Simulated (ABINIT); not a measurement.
Planning a run of ABINIT 10.8.3.22 (patched build) on TaAgO3 (Pm-3m). The input:

```
acell 3*1.0 Angstrom
rprim 
  3.999370000000 0.000000000000 0.000000000000
  0.000000000000 3.999370000000 0.000000000000
  0.000000000000 0.000000000000 3.999370000000
ntypat 3
znucl 73 47 8
natom 5
typat 1 2 3 3 3
xred 
  0.000000000000 0.000000000000 0.000000000000
  0.500000000000 0.500000000000 0.500000000000
  0.000000000000 0.000000000000 0.500000000000
  0.000000000000 0.500000000000 0.000000000000
  0.500000000000 0.000000000000 0.000000000000
pp_dirpath "pseudos"
pseudos "Ta.upf, Ag.upf, O.upf"
ecut 37
ngkpt 2 2 2
nshiftk 1
shiftk 0 0 0
kptopt 1
chksymbreak 0
istwfk *1
occopt 1
irdwfk 1
optdriver 3
nband 215
ecuteps 5.3
inclvkb 2
awtr 1
symchi 1
gwcalctyp 1
nfreqre 0
nfreqim 8
gwrpacorr 1
indata_prefix "in"
outdata_prefix "out"
tmpdata_prefix "tmp"
```

```sh
abinit run.abi > log
```

Question: Estimate wall time and host memory on 1 MPI rank of Arm Neoverse V2, shared host.

It took 2.4 min; on shared hardware allow 71 s to 4.7 min. Peak host memory was 0.53 GiB.

[Paths, hosts, dates, memory and timing lines, banners, echoed tables and standing remarks are left out of the program output.]

[Logs are printed without paths, hosts, clocks, repeated set-up lines and the standing remarks that a program may print on its own settings, such as how far it seeks lower states.]

[Runs of the session that timed out or met a known fault of the program may be left out.]

[Hosts, paths, dates, database ids (printed as entryN), source tags and the programs' standing remarks are cut or masked in the printed files.]

[G0W0 gaps are taken among the corrected bands and points alone; a level outside them can change the order at an edge.]

[Where the unnamed code stands beside ABINIT at settings called matched, ABINIT's density can come from a denser mesh and the files from another edition; pairs whose starting gaps differed by over 0.03 eV were left out, so agreement reads better than it is.]
